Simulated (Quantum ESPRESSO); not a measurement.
# ZnCdS2: deformation potentials from strained cells

Aim: how do the band edges of ZnCdS2 move and split under small strains? The cell was relaxed beforehand at this level; its volume lies 8.6 % under that of the starting entry.

Calculated with Quantum ESPRESSO 7.5; DFT LDA, scalar-relativistic, plane waves, GBRV ultrasoft pseudopotentials.

**1. Starting point**

Symmetry: P3m1, No. 156, trigonal system. The conventional cell has a = 3.885 Å, b = 3.885 Å, c = 6.461 Å, α = 90.00°, β = 90.00°, γ = 120.00°. Nearest to Zn lie 4 S at 2.29 to 2.35 Å. Nearest to Cd lie 4 S at 2.46 to 2.48 Å. Nearest to S lie 3 Zn at 2.35 Å and 1 Cd at 2.48 Å. Nearest to S lie 1 Zn at 2.29 Å and 3 Cd at 2.46 Å. Farther neighbours and most contacts between anions are not listed.

As a file:

```cif
data_structure
_symmetry_space_group_name_H-M 'P3m1'
_symmetry_Int_Tables_number 156
_cell_length_a 3.8847
_cell_length_b 3.8847
_cell_length_c 6.4614
_cell_angle_alpha 90.000
_cell_angle_beta 90.000
_cell_angle_gamma 120.000
_cell_volume 84.45
loop_
_atom_site_label
_atom_site_type_symbol
_atom_site_symmetry_multiplicity
_atom_site_Wyckoff_symbol
_atom_site_fract_x
_atom_site_fract_y
_atom_site_fract_z
_atom_site_occupancy
Zn1 Zn 1 a 0.00000 0.00000 0.99898 1
Cd1 Cd 1 b 0.33333 0.66667 0.50811 1
S1 S 1 b 0.33333 0.66667 0.89200 1
S2 S 1 a 0.00000 0.00000 0.35292 1
```

**2. Ground state**

The self-consistent density of the unstrained cell, on which its band runs build.

Input file scf.in:

```
&control
   calculation = 'scf'
   prefix = 'x'
   outdir = './tmp'
   pseudo_dir = './pseudo'
   tprnfor = .true.
   tstress = .true.
/
&system
   ibrav = 0
   nat = 4
   ntyp = 3
   ecutwfc = 45.0
   ecutrho = 270.0
   occupations = 'fixed'
   nbnd = 24
/
&electrons
   conv_thr = 1.0d-12
   mixing_beta = 0.7
   electron_maxstep = 100
/
ATOMIC_SPECIES
 Zn     65.3800  Zn.upf
 Cd    112.4140  Cd.upf
 S      32.0600  S.upf
CELL_PARAMETERS angstrom
     3.884714198    0.000000000    0.000000000
    -1.942357099    3.364261182    0.000000000
     0.000000000    0.000000000    6.461391916
ATOMIC_POSITIONS crystal
 Zn     0.000000000   0.000000000   0.998975194
 Cd     0.333333333   0.666666667   0.508112944
 S      0.333333333   0.666666667   0.891995653
 S      0.000000000   0.000000000   0.352916208
K_POINTS automatic
 9 9 4 0 0 0
```

On the command line:

```bash
$ OMP_NUM_THREADS=1 mpirun -n 4 pw.x -nk 4 -in scf.in > scf.out
```

The program printed:

```text
Program PWSCF v.7.5

     This program is part of the open-source Quantum ESPRESSO suite
     for quantum simulation of materials; please cite
         "P. Giannozzi et al., J. Phys.:Condens. Matter 21 395502 (2009);
         "P. Giannozzi et al., J. Phys.:Condens. Matter 29 465901 (2017);
         "P. Giannozzi et al., J. Chem. Phys. 152 154105 (2020);
     in publications or presentations arising from this work. More details at

     Message from routine setup:
[...]
Computing stress (Cartesian axis) and pressure

     negative rho (up, down):  2.003E-02 0.000E+00
          total   stress  (Ry/bohr**3)                   (kbar)     P=        1.25
   0.00000863   0.00000000   0.00000000            1.27        0.00        0.00
   0.00000000   0.00000863   0.00000000            0.00        1.27        0.00
   0.00000000   0.00000000   0.00000817            0.00        0.00        1.20

     Writing all to output data dir ./tmp/x.save/ :
     XML data file, charge density, pseudopotentials, collected wavefunctions

   JOB DONE.
[key lines of the parts left out:]
!    total energy              =    -624.13939985 Ry
convergence has been achieved in  16 iterations
```

Elapsed: 21 s, on 4 MPI ranks of Intel Xeon Platinum 8488C (Sapphire Rapids), shared host; peak memory 0.11 GiB; 84 s of CPU time.

Numbers from this step:

| Quantity | Value |
| --- | --- |
| free energy | -8491.8491 eV |
| energy per atom | -2122.9623 eV |
| volume per atom | 21.11 Å³ |
| pressure | 0.1247 GPa |
| gap on the ground-state mesh | 1.266 eV |

At this level the gap is 1.27 eV on the k-mesh of the self-consistent run, which can miss the band edges.

**3. Effective masses**

The curvature is taken from levels at small steps around each extremum, in 13 directions and at two step lengths.

Input file bands.in:

```
&control
  verbosity = 'high'
   calculation = 'bands'
   prefix = 'x'
   outdir = './tmp'
   pseudo_dir = './pseudo'
/
&system
  nbnd = 32
   ibrav = 0
   nat = 4
   ntyp = 3
   ecutwfc = 45.0
   ecutrho = 270.0
   occupations = 'fixed'
/
&electrons
  diago_full_acc = .true.
  diago_thr_init = 1.0d-9
   conv_thr = 1.0d-12
   mixing_beta = 0.7
   electron_maxstep = 100
/
ATOMIC_SPECIES
 Zn     65.3800  Zn.upf
 Cd    112.4140  Cd.upf
 S      32.0600  S.upf
CELL_PARAMETERS angstrom
     3.884714198    0.000000000    0.000000000
    -1.942357099    3.364261182    0.000000000
     0.000000000    0.000000000    6.461391916
ATOMIC_POSITIONS crystal
 Zn     0.000000000   0.000000000   0.998975194
 Cd     0.333333333   0.666666667   0.508112944
 S      0.333333333   0.666666667   0.891995653
 S      0.000000000   0.000000000   0.352916208
K_POINTS crystal
 106
   0.000000000  0.000000000  0.000000000 1
   0.004946172 -0.002473086  0.000000000 1
   0.000000000  0.004283510  0.000000000 1
   0.000000000  0.000000000  0.008226900 1
   0.003497472  0.001280163  0.000000000 1
   0.003497472 -0.004777635  0.000000000 1
   0.003497472 -0.001748736  0.005817297 1
   0.003497472 -0.001748736 -0.005817297 1
      [... 98 more points cut here ...]
```

On the command line:

```bash
$ OMP_NUM_THREADS=1 mpirun -n 4 pw.x -nk 4 -in bands.in > bands.out
```

The program printed:

```text
[banner, memory and clock lines left out]
Program PWSCF v.7.5

     Atomic positions and unit cell read from directory:
     ./tmp/x.save/

     Message from routine setup:
     using ibrav=0 with symmetry is DISCOURAGED, use correct ibrav instead

     G-vector sticks info

     bravais-lattice index     =            0
     lattice parameter (alat)  =       7.3410  a.u.
     unit-cell volume          =     569.8643 (a.u.)^3
     number of atoms/cell      =            4
     number of atomic types    =            3
     number of electrons       =        44.00
[...]
k = 0.0049 0.0000 0.0000 (  2925 PWs)   bands (ev):

[...]
k = 0.0000 0.0049 0.0000 (  2925 PWs)   bands (ev):

[...]
k = 0.0000 0.0000 0.0049 (  2925 PWs)   bands (ev):

[...]
[... levels at further points cut ...]
          k = 0.0107-0.0107-0.0107 (  2921 PWs)   bands (ev):

[...]
1.2266   5.5693   5.5783   6.3846   6.6834   6.6975   7.9904   9.5302
    12.6805  12.6930  12.7991  14.3337  14.3437  15.0465  16.4719  16.4872

     XML data file, pseudopotentials, collected wavefunctions
```

Run time: 26 s. Hardware: 4 MPI ranks; peak memory 0.09 GiB.

This step gave:

- gap: 1.266 eV
- least direct gap at the extrema: 1.266 eV

Principal masses from central differences at 0.008 and 0.03 1/Å; none where several bands meet, where no mass tensor could be fitted or where the gap at the point is too small for a parabola; 0.04 and 0.08 1/Å away from Γ, extrapolated to zero step, since the plane-wave count jumps with k. Band extrema:

```tsv
band	point	k1	k2	k3	valleys in the zone	degeneracy	E - E_VBM (eV)	direct gap there (eV)	m1 (m_e)	m2 (m_e)	m3 (m_e)	DOS mass of one valley (m_e)	conductivity mass (m_e)	non-parabolicity (1/eV)
conduction	Γ	0	0	0	1	1	1.266	1.266	0.132	0.141	0.141	0.138	0.138	-
valence	Γ	0	0	0	1	2	0	1.266	-	-	-	-	-	-
```

The refined gap is 1.266 eV, within a few meV of the value on the ground-state mesh.

**4. Ground state of the strained cell: uniform, +1 %**

Uniform scaling of the cell gives the volume potentials and the stiffness against it.

The cell differs from the one that the last finished run ended in (a 3.885 → 3.924 Å, b 3.885 → 3.924 Å, c 6.461 → 6.526 Å).

Input file relax.in:

```
&control
   calculation = 'relax'
   prefix = 'x'
   outdir = './tmp'
   pseudo_dir = './pseudo'
   tprnfor = .true.
   tstress = .true.
   forc_conv_thr = 1.5d-04
   etot_conv_thr = 1.0d-06
   nstep = 40
/
&system
   ibrav = 0
   nat = 4
   ntyp = 3
   ecutwfc = 45.0
   ecutrho = 270.0
   occupations = 'fixed'
   nbnd = 24
/
&electrons
   conv_thr = 1.0d-10
   mixing_beta = 0.7
   electron_maxstep = 100
/
&ions
/
ATOMIC_SPECIES
 Zn     65.3800  Zn.upf
 Cd    112.4140  Cd.upf
 S      32.0600  S.upf
CELL_PARAMETERS angstrom
     3.923561340    0.000000000    0.000000000
    -1.961780670    3.397903794    0.000000000
     0.000000000    0.000000000    6.526005835
ATOMIC_POSITIONS crystal
 Zn     0.000000000   0.000000000   0.998975194
 Cd     0.333333333   0.666666667   0.508112944
 S      0.333333333   0.666666667   0.891995653
 S      0.000000000   0.000000000   0.352916208
K_POINTS automatic
 6 6 4 0 0 0
```

On the command line:

```bash
$ OMP_NUM_THREADS=1 mpirun -n 4 pw.x -nk 4 -in relax.in > relax.out
```

The program printed:

```text
[banner, memory and clock lines left out]
Program PWSCF v.7.5

     Message from routine setup:
     using ibrav=0 with symmetry is DISCOURAGED, use correct ibrav instead

     G-vector sticks info

     bravais-lattice index     =            0
     lattice parameter (alat)  =       7.4145  a.u.
     unit-cell volume          =     587.1318 (a.u.)^3
     number of atoms/cell      =            4
     number of atomic types    =            3
     number of electrons       =        44.00
[...]
bfgs converged in   6 scf cycles and   5 bfgs steps
     (criteria: energy <  1.0E-06 Ry, force <  1.5E-04 Ry/Bohr)

     End of BFGS Geometry Optimization

     Final energy             =    -624.1382274372 Ry

     File ./tmp/x.bfgs deleted, as requested
Begin final coordinates

ATOMIC_POSITIONS (crystal)
[...]
S                0.3333333330        0.6666666670        0.8915058927
S                0.0000000000        0.0000000000        0.3535972779
End final coordinates

     XML data file, charge density, pseudopotentials, collected wavefunctions
[key lines of the parts left out:]
!    total energy              =    -624.13822744 Ry
convergence has been achieved in   6 iterations
```

The job ended after 42 s (4 MPI ranks; peak memory 0.14 GiB; 2.8 min of CPU time).

Step by step:

```tsv
step	energy less that of the first step (eV)	largest force (eV/Å)
1	0.0000	0.0565
2	-0.0001	0.0456
3	-0.0002	0.0346
4	-0.0003	0.0177
5	-0.0004	0.0038
6	-0.0004	0.0029
```

Final coordinates:

```xyz
4
Lattice="3.9236 0.0000 0.0000 -1.9618 3.3979 0.0000 0.0000 0.0000 6.5260" Properties=species:S:1:pos:R:3 pbc="T T T"
Zn    0.0000    0.0000    6.5247
Cd    0.0000    2.2653    3.3094
S     0.0000    2.2653    5.8180
S     0.0000    0.0000    2.3076
```

From the first step to the last the energy fell by 0.000 eV, and the largest move was 0.007 Å (Cd2).

**5. Strained cell: uniform, +1 %**

The levels at the band extrema in this cell.

Input file bands.in:

```
&control
  verbosity = 'high'
   calculation = 'bands'
   prefix = 'x'
   outdir = './tmp'
   pseudo_dir = './pseudo'
/
&system
  nbnd = 30
   ibrav = 0
   nat = 4
   ntyp = 3
   ecutwfc = 45.0
   ecutrho = 270.0
   occupations = 'fixed'
/
&electrons
  diago_full_acc = .true.
  diago_thr_init = 1.0d-9
   conv_thr = 1.0d-10
   mixing_beta = 0.7
   electron_maxstep = 100
/
ATOMIC_SPECIES
 Zn     65.3800  Zn.upf
 Cd    112.4140  Cd.upf
 S      32.0600  S.upf
CELL_PARAMETERS angstrom
     3.923561340    0.000000000    0.000000000
    -1.961780670    3.397903794    0.000000000
     0.000000000    0.000000000    6.526005835
ATOMIC_POSITIONS crystal
 Zn     0.000000000   0.000000000   0.999792305
 Cd     0.333333333   0.666666667   0.507104523
 S      0.333333333   0.666666667   0.891505893
 S      0.000000000   0.000000000   0.353597278
K_POINTS crystal
 2
   0.000000000  0.000000000  0.000000000 1
   0.000000000  0.000000000  0.000000000 1
```

On the command line:

```bash
$ OMP_NUM_THREADS=1 mpirun -n 4 pw.x -nk 4 -in bands.in > bands.out
```

The program printed:

```text
[banner, memory and clock lines left out]
Program PWSCF v.7.5

     Atomic positions and unit cell read from directory:
     ./tmp/x.save/

     Message from routine setup:
     using ibrav=0 with symmetry is DISCOURAGED, use correct ibrav instead

     Message from routine divide_et_impera:
     suboptimal parallelization: some nodes have no k-points

     G-vector sticks info

     bravais-lattice index     =            0
     lattice parameter (alat)  =       7.4145  a.u.
     unit-cell volume          =     587.1318 (a.u.)^3
     number of atoms/cell      =            4
[...]
-118.0612 -72.6960 -72.6935 -72.6935  -6.7323  -5.9585  -1.6022  -1.6022
    -1.3806  -1.1541  -1.1541  -0.2787  -0.2787   0.0766   0.0896   0.0896
     1.0044   5.2249   5.2249   5.9893   6.2763   6.2763   7.4615   9.0561
    12.3037  12.3037  12.3895  13.8906  13.8906  14.5064

          k = 0.0000 0.0000 0.0000 (  2997 PWs)   bands (ev):

  -118.0612 -72.6960 -72.6935 -72.6935  -6.7323  -5.9585  -1.6022  -1.6022
    -1.3806  -1.1541  -1.1541  -0.2787  -0.2787   0.0766   0.0896   0.0896
     1.0044   5.2249   5.2249   5.9893   6.2763   6.2763   7.4615   9.0561
    12.3037  12.3037  12.3895  13.8906  13.8906  14.5064

     XML data file, pseudopotentials, collected wavefunctions
```

Run time: 3.3 s. Hardware: 4 MPI ranks; peak memory 0.14 GiB; 12 s of CPU time.

From the highest filled level of the list; bands 1 to 22 are filled. Levels at the listed points:

```tsv
k1	k2	k3	band 20 (eV)	band 21 (eV)	band 22 (eV)	band 23 (eV)	band 24 (eV)	band 25 (eV)
0	0	0	-0.287	0	0	1.185	2.78	6.027
0	0	0	-0.287	0	0	1.185	2.78	6.027
```

**6. Ground state of the strained cell: uniform, -1 %**

The same strain reversed: the difference of the two runs gives the linear term.

The cell differs from the one that the last finished run ended in (a 3.924 → 3.846 Å, b 3.924 → 3.846 Å, c 6.526 → 6.397 Å).

Edit relax.in of step 4 so:

```diff
@@ -32,5 +32,5 @@
 CELL_PARAMETERS angstrom
-     3.923561340    0.000000000    0.000000000
-    -1.961780670    3.397903794    0.000000000
-     0.000000000    0.000000000    6.526005835
+     3.845867056    0.000000000    0.000000000
+    -1.922933528    3.330618570    0.000000000
+     0.000000000    0.000000000    6.396777997
 ATOMIC_POSITIONS crystal
```

On the command line:

```bash
$ OMP_NUM_THREADS=1 mpirun -n 4 pw.x -nk 4 -in relax.in > relax.out
```

The program printed:

```text
[banner, memory and clock lines left out]
Program PWSCF v.7.5

     Message from routine setup:
     using ibrav=0 with symmetry is DISCOURAGED, use correct ibrav instead

     G-vector sticks info

     bravais-lattice index     =            0
     lattice parameter (alat)  =       7.2676  a.u.
     unit-cell volume          =     552.9388 (a.u.)^3
     number of atoms/cell      =            4
     number of atomic types    =            3
     number of electrons       =        44.00
[...]
bfgs converged in   6 scf cycles and   5 bfgs steps
     (criteria: energy <  1.0E-06 Ry, force <  1.5E-04 Ry/Bohr)

     End of BFGS Geometry Optimization

     Final energy             =    -624.1374328152 Ry

     File ./tmp/x.bfgs deleted, as requested
Begin final coordinates

ATOMIC_POSITIONS (crystal)
[...]
S                0.3333333330        0.6666666670        0.8925199400
S               -0.0000000000       -0.0000000000        0.3521845253
End final coordinates

     XML data file, charge density, pseudopotentials, collected wavefunctions
[key lines of the parts left out:]
!    total energy              =    -624.13743282 Ry
convergence has been achieved in   6 iterations
```

Wall time 42 s (4 MPI ranks); peak memory 0.14 GiB; 2.8 min of CPU time.

Step by step:

```tsv
step	energy less that of the first step (eV)	largest force (eV/Å)
1	0.0000	0.0650
2	-0.0001	0.0506
3	-0.0003	0.0353
4	-0.0005	0.0170
5	-0.0005	0.0053
6	-0.0005	0.0037
```

Final coordinates:

```cif
data_structure
_symmetry_space_group_name_H-M 'P 1'
_symmetry_Int_Tables_number 1
_cell_length_a 3.8459
_cell_length_b 3.8459
_cell_length_c 6.3968
_cell_angle_alpha 90.000
_cell_angle_beta 90.000
_cell_angle_gamma 120.000
_cell_volume 81.94
loop_
_atom_site_label
_atom_site_type_symbol
_atom_site_fract_x
_atom_site_fract_y
_atom_site_fract_z
_atom_site_occupancy
Zn1 Zn 0.00000 0.00000 0.99814 1
Cd2 Cd 0.33333 0.66667 0.50915 1
S3 S 0.33333 0.66667 0.89252 1
S4 S 0.00000 0.00000 0.35218 1
```

From the first step to the last the energy fell by 0.000 eV, and the largest move was 0.007 Å (Cd2).

**7. Strained cell: uniform, -1 %**

Input file bands.in:

```
&control
  verbosity = 'high'
   calculation = 'bands'
   prefix = 'x'
   outdir = './tmp'
   pseudo_dir = './pseudo'
/
&system
  nbnd = 30
   ibrav = 0
   nat = 4
   ntyp = 3
   ecutwfc = 45.0
   ecutrho = 270.0
   occupations = 'fixed'
/
&electrons
  diago_full_acc = .true.
  diago_thr_init = 1.0d-9
   conv_thr = 1.0d-10
   mixing_beta = 0.7
   electron_maxstep = 100
/
ATOMIC_SPECIES
 Zn     65.3800  Zn.upf
 Cd    112.4140  Cd.upf
 S      32.0600  S.upf
CELL_PARAMETERS angstrom
     3.845867056    0.000000000    0.000000000
    -1.922933528    3.330618570    0.000000000
     0.000000000    0.000000000    6.396777997
ATOMIC_POSITIONS crystal
 Zn     0.000000000   0.000000000   0.998141928
 Cd     0.333333333   0.666666667   0.509153605
 S      0.333333333   0.666666667   0.892519940
 S      0.000000000   0.000000000   0.352184525
K_POINTS crystal
 2
   0.000000000  0.000000000  0.000000000 1
   0.000000000  0.000000000  0.000000000 1
```

On the command line:

```bash
$ OMP_NUM_THREADS=1 mpirun -n 4 pw.x -nk 4 -in bands.in > bands.out
```

The program printed:

```text
[banner, memory and clock lines left out]
Program PWSCF v.7.5

     Atomic positions and unit cell read from directory:
     ./tmp/x.save/

     Message from routine setup:
     using ibrav=0 with symmetry is DISCOURAGED, use correct ibrav instead

     Message from routine divide_et_impera:
     suboptimal parallelization: some nodes have no k-points

     G-vector sticks info

     bravais-lattice index     =            0
     lattice parameter (alat)  =       7.2676  a.u.
     unit-cell volume          =     552.9388 (a.u.)^3
     number of atoms/cell      =            4
[...]
-117.3990 -72.0326 -72.0314 -72.0314  -6.3214  -5.4180  -0.9728  -0.9728
    -0.7657  -0.4775  -0.4775   0.3009   0.3009   0.7381   0.7381   0.7411
     1.4430   5.9558   5.9558   6.8205   7.1446   7.1446   8.4918  10.0038
    13.0875  13.0875  13.2193  14.8123  14.8123  15.6266

          k = 0.0000 0.0000 0.0000 (  2791 PWs)   bands (ev):

  -117.3990 -72.0326 -72.0314 -72.0314  -6.3214  -5.4180  -0.9728  -0.9728
    -0.7657  -0.4775  -0.4775   0.3009   0.3009   0.7381   0.7381   0.7411
     1.4430   5.9558   5.9558   6.8205   7.1446   7.1446   8.4918  10.0038
    13.0875  13.0875  13.2193  14.8123  14.8123  15.6266

     XML data file, pseudopotentials, collected wavefunctions
```

The job ended after 3.1 s (4 MPI ranks; peak memory 0.14 GiB; 11 s of CPU time).

From the highest filled level of the list; bands 1 to 22 are filled. Levels at the listed points:

```tsv
k1	k2	k3	band 20 (eV)	band 21 (eV)	band 22 (eV)	band 23 (eV)	band 24 (eV)	band 25 (eV)
0	0	0	-0.3241	0	0	1.347	2.859	5.943
0	0	0	-0.3241	0	0	1.347	2.859	5.943
```

(Continued in part 2 of 2.)

[Launcher and loader lines and one remark on files are left out of these logs.]

[Logs are printed without paths, hosts, clocks, repeated set-up lines and the standing remarks that a program may print on its own settings, such as how far it seeks lower states.]

[Hosts, paths, dates, database ids (printed as entryN), source tags and the programs' standing remarks are cut or masked in the printed files.]
